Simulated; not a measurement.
**Optical response of a layer of WI2O2**

A sheet has no bulk dielectric constant, so the results for WI2O2 are given per area.

Method: DFT, PBE, plane-wave PAW, default files, scalar-relativistic, independent-particle optical response without local fields.

This is a report of a sequence of runs, with most program output left out.

## Step 1: Set-up

The cell holds 5 atoms: 1 W, 2 I and 2 O. Cell: a = 3.748 Å, b = 3.905 Å, c = 34.490 Å, α = 90.0°, β = 90.0°, γ = 90.0°. It derives from WI2O2. One layer cut from layered WI2O2. Vacuum lies along c. The height across the vacuum is the one that the program set for its solve, not the one typed.

## Step 2: Relaxation

The structure was built or cut out here, so it is relaxed before any spectrum is computed.

This step: DFT, PBE, plane-wave PAW, default files, scalar-relativistic, relaxation.

The input, input.yaml:

```yaml
crystal:
  lattice:
    - [3.7484, 0.0, 0.0]
    - [0.0, 3.9049, 0.0]
    - [0.0, 0.0, 21.34500075]
  atoms:
    - { symbol: W, position: [0.0, 0.0, 0.5] }
    - { symbol: I, position: [0.0, 0.0, 0.62520498] }
    - { symbol: I, position: [0.0, 0.0, 0.37479502] }
    - { symbol: O, position: [0.5, 0.0, 0.5] }
    - { symbol: O, position: [0.0, 0.5, 0.5] }
  periodic: [true, true, false]
kpoints:
  mp_grid: { grid: [7, 7, 1] }
scf:
  occupations: { method: fermi_dirac, width: 0.05 }
hamiltonian:
  xc: pbe
  pseudopotentials: { kind: paw }
output:
  forces: true
  stress: true
relax:
  f_tol: 0.02
  max_steps: 50
  cell: {}
```

Run with:

```
$ dft run input.yaml --threads 4 --pin off --max-ram 8192MiB --backend cpu --events-out ev --progress --plain --runs-dir out
```

Run time: 35 s. Hardware: 4 threads of Arm Neoverse V2, shared host; peak memory 0.96 GiB; 2.2 min of CPU time.

With the open boundary the program solves in a cell lengthened to 34.5 Å along the normal; volumes below are of that cell.

Relaxation path:

| step | energy less that of the first step (eV) | largest force component (eV/Å) | volume (Å³) |
| --- | --- | --- | --- |
| 1 | 0.0000 | 0.4939 | 504.83 |
| 2 | -0.0866 | 0.3834 | 504.14 |
| 3 | -0.1086 | 0.0501 | 503.49 |
| 4 | -0.1088 | 0.0005 | 503.68 |
| 5* | -0.1092 | 0.0006 | 503.68 |
| 6 | -0.1092 | 0.0000 | 503.70 |
| 7* | -0.1092 | 0.0000 | 503.70 |

Relaxation steps marked * repeat the geometry before them on a plane-wave basis chosen anew for their cell, so energy and pressure can jump there.

Forces are held to the 8 operations that the run works with; a distortion that breaks them can't arise in this run.

| cell as run | before | after | change |
| --- | --- | --- | --- |
| a (Å) | 3.748 | 3.822 | +2.0 % |
| b (Å) | 3.905 | 3.822 | -2.1 % |

The atoms that moved most (Å, along periodic axes as changes of fractional coordinates times the final cell, across vacuum about the mean position):

| atom | dx | dy | dz | length |
| --- | --- | --- | --- | --- |
| I2 | 0.000 | 0.000 | 0.047 | 0.047 |
| I3 | 0.000 | 0.000 | -0.047 | 0.047 |

Final coordinates:

```xyz
5
Lattice="3.8215 0.0000 0.0000 0.0000 3.8216 0.0000 0.0000 0.0000 34.4900" Properties=species:S:1:pos:R:3
W     0.0000    0.0000   10.6725
I     0.0000    0.0000   13.3922
I     0.0000    0.0000    7.9528
O     1.9108    0.0000   10.6725
O     0.0000    1.9108   10.6725
```

## Step 3: Ground state and bands

The self-consistent density comes first; it also tells whether there is a gap, which decides the occupations and the need for a Drude term.

This step: DFT, PBE, plane-wave PAW, default files, scalar-relativistic, ground state.

The cell differs from the one that the last finished run ended in (c 34.490 → 20.440 Å).

The input, input.yaml:

```yaml
crystal:
  lattice:
    - [3.8215308855, 0.0, 0.0]
    - [0.0, 3.8215889404, 0.0]
    - [0.0, 0.0, 20.44]
  atoms:
    - { symbol: W, position: [0.0, 0.0, 0.5] }
    - { symbol: I, position: [0.0, 0.0, 0.6330569368] }
    - { symbol: I, position: [0.0, 0.0, 0.3669430632] }
    - { symbol: O, position: [0.5, 0.0, 0.5] }
    - { symbol: O, position: [0.0, 0.5, 0.5] }
kpoints:
  mp_grid: { grid: [7, 7, 1] }
  band_path:
    path: [[0.5, 0.5, 0.0], [0.0, 0.0, 0.0], [0.0, 0.5, 0.0], [0.5, 0.5, 0.0]]
    npoints: 20
scf:
  occupations: { method: fermi_dirac, width: 0.05 }
  n_extra_bands: 9
hamiltonian:
  xc: pbe
  pseudopotentials: { kind: paw }
output:
  forces: true
  stress: true
  populations: true
  write_bands: true
```

Run time: 7.5 s. Hardware: 4 threads; peak memory 0.8 GiB; 29 s of CPU time.

Numbers from this step:

* free energy: -26546.8296 eV
* Fermi energy: -0.1852 eV
* electrons: 60
* symmetry operations: 8
* gap on the path: 0 eV

There are states at the Fermi level within the smearing, so the occupations stay smeared and the carriers get a Drude term.

Electronic bands along the path, in eV, zero at the Fermi level; # counts the bands kept:

| point | #11 | #12 | #13 | #14 | #15 | #16 | #17 | #18 |
| --- | --- | --- | --- | --- | --- | --- | --- | --- |
| M | -2.06 | -2.06 | -1.92 | -1.73 | 2.64 | 2.64 | 3.61 | 4.08 |
| halfway | -1.75 | -1.61 | -1.35 | -1.29 | 1.16 | 1.29 | 2.09 | 3.01 |
| Γ | -1.70 | -1.70 | -0.60 | -0.36 | -0.36 | 0.63 | 0.63 | 2.33 |
| halfway | -1.86 | -1.60 | -1.45 | -0.21 | 0.74 | 1.19 | 1.23 | 2.61 |
| X | -2.50 | -1.70 | -1.51 | -0.04 | 0.86 | 2.59 | 2.67 | 2.88 |
| halfway | -2.27 | -2.12 | -1.46 | -1.12 | 1.28 | 2.61 | 3.21 | 3.32 |
| M | -2.06 | -2.06 | -1.92 | -1.73 | 2.64 | 2.64 | 3.61 | 4.08 |

## Step 4: Spectrum

The spectrum is a sum over vertical transitions between filled and empty bands at the fixed density, so many empty bands are needed.

This step: DFT, PBE, plane-wave PAW, default files, scalar-relativistic, independent-particle optical response without local fields.

input.yaml, the sections that differ from step 3:

```yaml
kpoints:
  mp_grid: { grid: [9, 9, 1] }
scf:
  occupations: { method: fermi_dirac, width: 0.1 }
output:
  optics:
    e_range: [0, 20]
    de: 0.05
    sigma: 0.05
    drude_damping: 0.05
    nscf_kmesh: { grid: [14, 14, 1] }
    bands: { spectra_wanted_up_to: 20 }
# crystal, hamiltonian: as in step 3
```

Run time: 2.9 min. Hardware: 4 threads; peak memory 2.5 GiB; 11 min of CPU time.

Numbers from this step:

* strongest absorbance peak: 1.664 eV
* peak absorbance: 34.18 %
* bands summed: 144
* spectra valid up to: 29.05 eV
* program's estimate of the k-sum error in Im epsilon: 0.5 %
* electrons in the f-sum: 46.36

The absorbance of the free sheet, E ∥ x or y has structure finer than the step of the table below, so its rows give means over 0.5 eV, whole bins alone (the curve runs from 0.3 to 20 eV). Peaks (eV: height): 1.65: 33.6, 5.50: 7.23, 8.00: 18.7, 10.00: 21.5, 12.90: 16.7.

Absorbance of the free sheet, E ∥ x or y against photon energy; means over each step:

photon energy (eV), absorbance of the free sheet, E ∥ x or y (%) and a bar:
```
      1.0        0.2 
      1.5       10.5 #################
      2.0       12.1 ####################
      2.5        3.5 #####
      3.0        3.5 ######
      3.5        3.1 #####
      4.0        3.3 #####
      4.5        3.7 ######
      5.0        4.8 ########
      5.5        5.4 #########
      6.0        3.3 #####
      6.5        3.7 ######
      7.0        6.3 ##########
      7.5        8.4 ##############
      8.0       15.1 #########################
      8.5       15.4 #########################
      9.0       15.1 #########################
      9.5       14.8 ########################
     10.0       18.3 ##############################
     10.5       15.3 #########################
     11.0       13.4 ######################
     11.5       11.3 ##################
     12.0       11.3 ##################
     12.5       11.3 ##################
     13.0       13.9 #######################
     13.5       10.4 #################
     14.0        8.4 ##############
     14.5        7.3 ############
     15.0        7.4 ############
     15.5        5.4 #########
     16.0        6.2 ##########
     16.5        5.9 ##########
     17.0        5.6 #########
     17.5        5.7 #########
     18.0        5.1 ########
     18.5        4.5 #######
     19.0        4.5 #######
     19.5        4.2 #######
```

The Im polarisability per area, E ∥ x or y has structure finer than the step of the table below, so its rows give means over 1 eV, whole bins alone (the curve runs from 0.3 to 20 eV). Peaks (eV: height): 1.6: 52.3.

Im polarisability per area, E ∥ x or y against photon energy; means over each step:

| photon energy (eV) | Im polarisability per area, E ∥ x or y (Å) |
| --- | --- |
| 1 | 0.386 |
| 2 | 13.8 |
| 3 | 1.83 |
| 4 | 1.34 |
| 5 | 1.62 |
| 6 | 1.01 |
| 7 | 1.50 |
| 8 | 3.14 |
| 9 | 3.14 |
| 10 | 3.17 |
| 11 | 2.25 |
| 12 | 1.66 |
| 13 | 1.77 |
| 14 | 1.05 |
| 15 | 0.773 |
| 16 | 0.625 |
| 17 | 0.559 |
| 18 | 0.472 |
| 19 | 0.384 |

Table of Re polarisability per area, E ∥ x or y by photon energy:

| photon energy (eV) | Re polarisability per area, E ∥ x or y (Å) |
| --- | --- |
| 0.5 | -3.64 |
| 1.0 | 6.83 |
| 1.5 | 24.5 |
| 2.0 | -9.49 |
| 2.5 | -2.76 |
| 3.0 | -0.910 |
| 3.5 | -0.0821 |
| 4.0 | 0.462 |
| 4.5 | 0.946 |
| 5.0 | 0.949 |
| 5.5 | 0.541 |
| 6.0 | 1.19 |
| 6.5 | 1.58 |
| 7.0 | 2.55 |
| 7.5 | 2.04 |
| 8.0 | 2.15 |
| 8.5 | 0.842 |
| 9.0 | 0.274 |
| 9.5 | 0.00651 |
| 10.0 | -0.586 |
| 10.5 | -0.752 |
| 11.0 | -1.22 |
| 11.5 | -1.03 |
| 12.0 | -0.820 |
| 12.5 | -0.723 |
| 13.0 | -1.49 |
| 13.5 | -1.42 |
| 14.0 | -1.26 |
| 14.5 | -1.07 |
| 15.0 | -1.24 |
| 15.5 | -0.896 |
| 16.0 | -0.735 |
| 16.5 | -0.792 |
| 17.0 | -0.661 |
| 17.5 | -0.712 |
| 18.0 | -0.705 |
| 18.5 | -0.659 |
| 19.0 | -0.575 |
| 19.5 | -0.577 |
| 20.0 | -0.520 |

## Step 5: What came out

```json
{
 "gap on the path": "0 eV",
 "strongest absorbance peak": "1.66 eV",
 "peak absorbance": "34.2 %"
}
```

What this shows: At this level (PBE, independent particles) the WI2O2 sheet is metallic or nearly so and absorbs 5.3 % of green light at normal incidence. In the base run the highest peak of the absorbance, the carriers’ rise at the lowest energies apart, is 34.2 % of normally incident light, at 1.66 eV (E ∥ x, up to 20 eV). The carriers' damping of 0.05 eV is typed, not computed; it shapes the response at the lowest energies. The run has no spin polarisation; magnetic order or correlation, untested here, could change the spectrum. Spin-orbit coupling is left out although heavy atoms are present. In the base run the cell is 20.4 Å high, and the in-plane polarisability is (ε − 1) times that height over 4π; a run in another cell uses its own height. The Fermi-Dirac width of 0.1 eV acts as an electron temperature of 1200 K in the carriers' term.

[Logs are printed without paths, hosts, clocks, repeated set-up lines and the standing remarks that a program may print on its own settings, such as how far it seeks lower states.]

[Hosts, paths, dates, database ids (printed as entryN), source tags and the programs' standing remarks are cut or masked in the printed files.]
